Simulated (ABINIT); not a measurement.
## MgTe (F-43m): G0W0 with ABINIT, start to end

How does a plane-wave GW calculation on MgTe (F-43m) run from the first input to the gap?

Calculated with ABINIT 10.8.3; PBE and many-body steps on it, plane waves.

Most raw output is cut from this account.

## 1. Starting point

It takes space group F-43m (No. 216, cubic). Conventional cell: a = 6.464 Å, b = 6.464 Å, c = 6.464 Å, α = 90.00°, β = 90.00°, γ = 90.00°. Nearest to Mg lie 4 Te at 2.80 Å. Te has 4 Mg at 2.80 Å nearest. Farther neighbours and most contacts between anions are not listed.

The cell and positions are those that the Materials Project relaxed with its own functionals (PBE, PBE+U or r2SCAN), kept fixed.

## 2. Ground state

This step: ABINIT 10.8.3; DFT, PBE with spin-orbit coupling, plane waves, norm-conserving pseudopotentials.

The ground-state density comes first.

Input file run.abi:

```
acell 3*1.0 Angstrom
rprim 
  0.000000000000 3.231998823900 3.231998823900
  3.231998823900 0.000000000000 3.231998823900
  3.231998823900 3.231998823900 0.000000000000
ntypat 2
znucl 12 52
natom 2
typat 1 2
xred 
  0.000000000000 0.000000000000 0.000000000000
  0.750000000000 0.750000000000 0.750000000000
pp_dirpath "pseudos"
pseudos "Mg.upf, Te.upf"
ecut 39
nspinor 2
ngkpt 4 4 4
nshiftk 1
shiftk 0 0 0
kptopt 1
chksymbreak 0
nband 44
occopt 1
tolvrs 1e-10
nstep 60
prtwf 0
optforces 0
optstress 0
indata_prefix "in"
outdata_prefix "out"
tmpdata_prefix "tmp"
```

Run with:

```console
> OMP_NUM_THREADS=1 mpirun -n 8 abinit run.abi > log
```

Wall time 30 s (8 MPI ranks of Arm Neoverse V1, shared host); peak memory 0.77 GiB.

This step gave:

```
total energy               : -9267.0591 eV
gap                        : 2.144 eV
k of the valence top       : 0, 0, 0
k of the conduction bottom : 0, 0, 0
least direct gap           : 2.144 eV
```

The gap is direct, at Γ.

## 3. Bands along the symmetry lines

The cheap functional maps the bands first; the places of the edges decide which points the dearer methods must see.

Input file run.abi:

```
acell 3*1.0 Angstrom
rprim 
  0.000000000000 3.231998823900 3.231998823900
  3.231998823900 0.000000000000 3.231998823900
  3.231998823900 3.231998823900 0.000000000000
ntypat 2
znucl 12 52
natom 2
typat 1 2
xred 
  0.000000000000 0.000000000000 0.000000000000
  0.750000000000 0.750000000000 0.750000000000
pp_dirpath "pseudos"
pseudos "Mg.upf, Te.upf"
ecut 39
nspinor 2
iscf -2
irdden 1
kptopt 0
nkpt 26
kpt 
  0.00000000 0.00000000 0.00000000
  -0.12500000 -0.12500000 0.00000000
  -0.25000000 -0.25000000 0.00000000
  -0.37500000 -0.37500000 0.00000000
  -0.50000000 -0.50000000 0.00000000
  -0.46875000 -0.46875000 0.06250000
  -0.43750000 -0.43750000 0.12500000
  -0.40625000 -0.40625000 0.18750000
  -0.37500000 -0.37500000 0.25000000
  -0.37500000 0.00000000 0.37500000
  -0.28125000 0.00000000 0.28125000
  -0.18750000 0.00000000 0.18750000
  -0.09375000 0.00000000 0.09375000
  0.00000000 0.00000000 0.00000000
  0.00000000 0.00000000 0.12500000
  0.00000000 0.00000000 0.25000000
  0.00000000 0.00000000 0.37500000
  -0.00000000 -0.00000000 0.50000000
  -0.12500000 -0.06250000 0.43750000
  -0.25000000 -0.12500000 0.37500000
  -0.37500000 -0.18750000 0.31250000
  -0.50000000 -0.25000000 0.25000000
  -0.50000000 -0.31250000 0.18750000
  -0.50000000 -0.37500000 0.12500000
  -0.50000000 -0.43750000 0.06250000
  -0.50000000 -0.50000000 0.00000000
istwfk *1
nband 50
nbdbuf 6
tolwfr 1e-08
nstep 40
prtwf 0
prtvol 0
indata_prefix "in"
outdata_prefix "out"
tmpdata_prefix "tmp"
```

Wall time 48 s (8 MPI ranks); peak memory 0.78 GiB; 6.4 min of CPU time.

This step gave:

* gap: 2.144 eV
* k of the valence top: 0, 0, 0
* k of the conduction bottom: 0, 0, 0
* least direct gap: 2.144 eV

The gap is 2.144 eV, as in the run before at this level.

Electronic bands along the path, in eV, zero at the top of the highest filled band:

```
    point  band 31  band 32  band 33  band 34  band 35  band 36  band 37  band 38
        Γ     0.00     0.00     0.00     0.00     2.14     2.14     5.20     5.20
  halfway    -1.13    -1.13    -0.72    -0.72     3.71     3.71     3.91     3.91
        X    -1.64    -1.64    -1.24    -1.24     2.58     2.58     3.27     3.27
  halfway    -1.89    -1.74    -1.32    -1.29     2.82     2.83     3.67     3.75
        U    -2.39    -2.07    -1.20    -1.17     3.18     3.19     4.87     5.01
jump to K    -2.39    -2.07    -1.20    -1.17     3.18     3.19     4.87     5.01
  halfway    -1.40    -1.21    -0.44    -0.41     3.95     4.05     5.04     5.14
        Γ     0.00     0.00     0.00     0.00     2.14     2.14     5.20     5.20
  halfway    -0.73    -0.73    -0.24    -0.24     3.18     3.18     5.52     5.52
        L    -0.94    -0.94    -0.44    -0.44     2.94     2.94     5.26     5.26
  halfway    -1.88    -1.66    -1.03    -0.95     4.00     4.10     4.59     4.63
        W    -2.44    -1.96    -1.69    -1.63     4.29     4.30     5.25     5.48
  halfway    -1.98    -1.76    -1.49    -1.46     3.22     3.22     3.94     4.03
        X    -1.64    -1.64    -1.24    -1.24     2.58     2.58     3.27     3.27
```

## 4. Empty states on the mesh, 4×4×4 mesh, 110 bands

The sums over transitions need many empty states on a uniform mesh; this step solves for them.

Input file run.abi:

```
acell 3*1.0 Angstrom
rprim 
  0.000000000000 3.231998823900 3.231998823900
  3.231998823900 0.000000000000 3.231998823900
  3.231998823900 3.231998823900 0.000000000000
ntypat 2
znucl 12 52
natom 2
typat 1 2
xred 
  0.000000000000 0.000000000000 0.000000000000
  0.750000000000 0.750000000000 0.750000000000
pp_dirpath "pseudos"
pseudos "Mg.upf, Te.upf"
ecut 39
nspinor 2
ngkpt 4 4 4
nshiftk 1
shiftk 0 0 0
kptopt 1
chksymbreak 0
iscf -2
irdden 1
istwfk *1
nband 110
nbdbuf 10
tolwfr 1e-09
nstep 60
prtvol 0
indata_prefix "in"
outdata_prefix "out"
tmpdata_prefix "tmp"
```

Wall time 50 s (8 MPI ranks); peak memory 0.8 GiB.

This step gave:

- gap: 2.144 eV
- k of the valence top: 0, 0, 0
- k of the conduction bottom: 0, 0, 0
- least direct gap: 2.144 eV
- k points computed: 8
- lowest point of the top converged band, above the valence top: 30.10 eV

On this mesh the gap is 2.144 eV.

## 5. Screening, 4×4×4 mesh, 100 bands, screening to 98 eV

The RPA dielectric matrix is built and inverted for each q.

This step: RPA screening on PBE with spin-orbit coupling, plane waves, norm-conserving pseudopotentials.

run.abi, as its differences from that of step 4:

```diff
@@ -21,10 +21,11 @@
 chksymbreak 0
-iscf -2
-irdden 1
 istwfk *1
-nband 110
-nbdbuf 10
-tolwfr 1e-09
-nstep 60
-prtvol 0
+occopt 1
+irdwfk 1
+optdriver 3
+nband 100
+ecuteps 3.6
+inclvkb 0
+awtr 1
+symchi 1
 indata_prefix "in"
```

Run time: 81 s. Hardware: 8 MPI ranks; peak memory 3.7 GiB.

This step gave:

| Quantity | Value |
| --- | --- |
| ε∞ with local fields, on this mesh, along the program's q direction | 6.643 |
| the same without local fields | 7.854 |
| plasma frequency | 26.35 eV |
| plane waves in the screening matrix | 169 |

Local fields lower ε∞ by 15 %.

## 6. Self-energy, 4×4×4 mesh, 100 bands, screening to 98 eV

The self-energy is evaluated for the states that the input lists, and the levels follow from it, in one-shot runs by the linearised quasiparticle equation.

This step: G0W0 on PBE with spin-orbit coupling, plane waves, norm-conserving pseudopotentials.

run.abi, as its differences from that of step 5:

```diff
@@ -24,8 +24,15 @@
 irdwfk 1
-optdriver 3
+optdriver 4
 nband 100
+gwcalctyp 0
+ecutsigx 39
+symsigma 0
+nkptgw 1
+kptgw 
+  0.0000000000 0.0000000000 0.0000000000
+bdgw 
+  31 42
 ecuteps 3.6
-inclvkb 0
-awtr 1
-symchi 1
+irdscr 1
+ppmodel 1
 indata_prefix "in"
```

The job ended after 62 s (8 MPI ranks; peak memory 3 GiB; 8.3 min of CPU time).

This step gave:

* G0W0 gap on the points computed: 3.191 eV
* starting gap on the mesh: 2.144 eV
* k of the valence top: 0, 0, 0
* k of the conduction bottom: 0, 0, 0
* Z at the valence top: 0.794
* Z at the conduction bottom: 0.814
* least direct G0W0 gap on the computed points: 3.191 eV

The gap on the mesh goes from 2.14 eV to 3.19 eV, a correction of +1.05 eV.

Limits: finite bands, cutoff and mesh; screening head approximate. v1 is the top filled band, c1 the lowest empty one. Levels before and after the correction, in eV, zero at the valence-band top of each column:

```
           conduction bottom  valence top
Kohn-Sham               2.14         0.00
     G0W0               3.19         0.00
```

```
             level  energy (eV)
Kohn-Sham  Γ v4-v3        0.000
Kohn-Sham     Γ v2        0.000
Kohn-Sham     Γ v1        0.000
Kohn-Sham  Γ c1-c2        2.144
Kohn-Sham  Γ c3-c8        5.195
     G0W0  Γ v4-v3       -0.004
     G0W0     Γ v2       -0.012
     G0W0     Γ v1        0.000
     G0W0  Γ c1-c2        3.191
     G0W0  Γ c3-c8        6.326
```

## 7. Where the time went

Times are wall times on 8 MPI ranks of Arm Neoverse V1, shared host, good to a factor of about two.

```
                          step  time  share  memory (GiB)
                  ground state  30 s   11 %          0.77
bands along the symmetry lines  48 s   18 %          0.78
      empty states on the mesh  50 s   18 %           0.8
                     screening  81 s   30 %           3.7
                   self-energy  62 s   23 %           3.0
```

## 8. Summary of results

| Quantity | Value |
| --- | --- |
| PBE gap | 2.14 eV, direct |
| G0W0 gap on the mesh | 3.19 eV |
| GW settings | 4×4×4 mesh, 100 bands, screening to 98 eV, Godby-Needs plasmon pole |
| known limits | not at the basis limit; screening head approximate |

In words: G0W0 moves the gap on the mesh from 2.14 eV to 3.19 eV (+1.05 eV), with Z of 0.79 and 0.81 at the edges. Local fields lower the RPA ε∞ on this mesh from 7.85 to 6.64. Only 1 of the mesh's irreducible points was corrected, so a valley elsewhere could overtake. Bands and cutoff are finite, so the gap is not at the basis limit. The miss can reach some tenths of an eV and take either sign; the mesh is an error of its own. In the G0W0 run levels were corrected at 1 k point alone, so a gap called «on the mesh» is the least over those, and an edge elsewhere would be missed. The long-wavelength limit of the screening leaves out the non-local commutator, which shifts ε∞.

[Paths, hosts, dates, memory and timing lines, banners, echoed tables and standing remarks are left out of the program output.]

[Logs are printed without paths, hosts, clocks, repeated set-up lines and the standing remarks that a program may print on its own settings, such as how far it seeks lower states.]

[Runs of the session that timed out or met a known fault of the program may be left out.]

[Hosts, paths, dates, database ids (printed as entryN), source tags and the programs' standing remarks are cut or masked in the printed files.]

[G0W0 gaps are taken among the corrected bands and points alone; a level outside them can change the order at an edge.]

[Where the unnamed code stands beside ABINIT at settings called matched, ABINIT's density can come from a denser mesh and the files from another edition; pairs whose starting gaps differed by over 0.03 eV were left out, so agreement reads better than it is.]
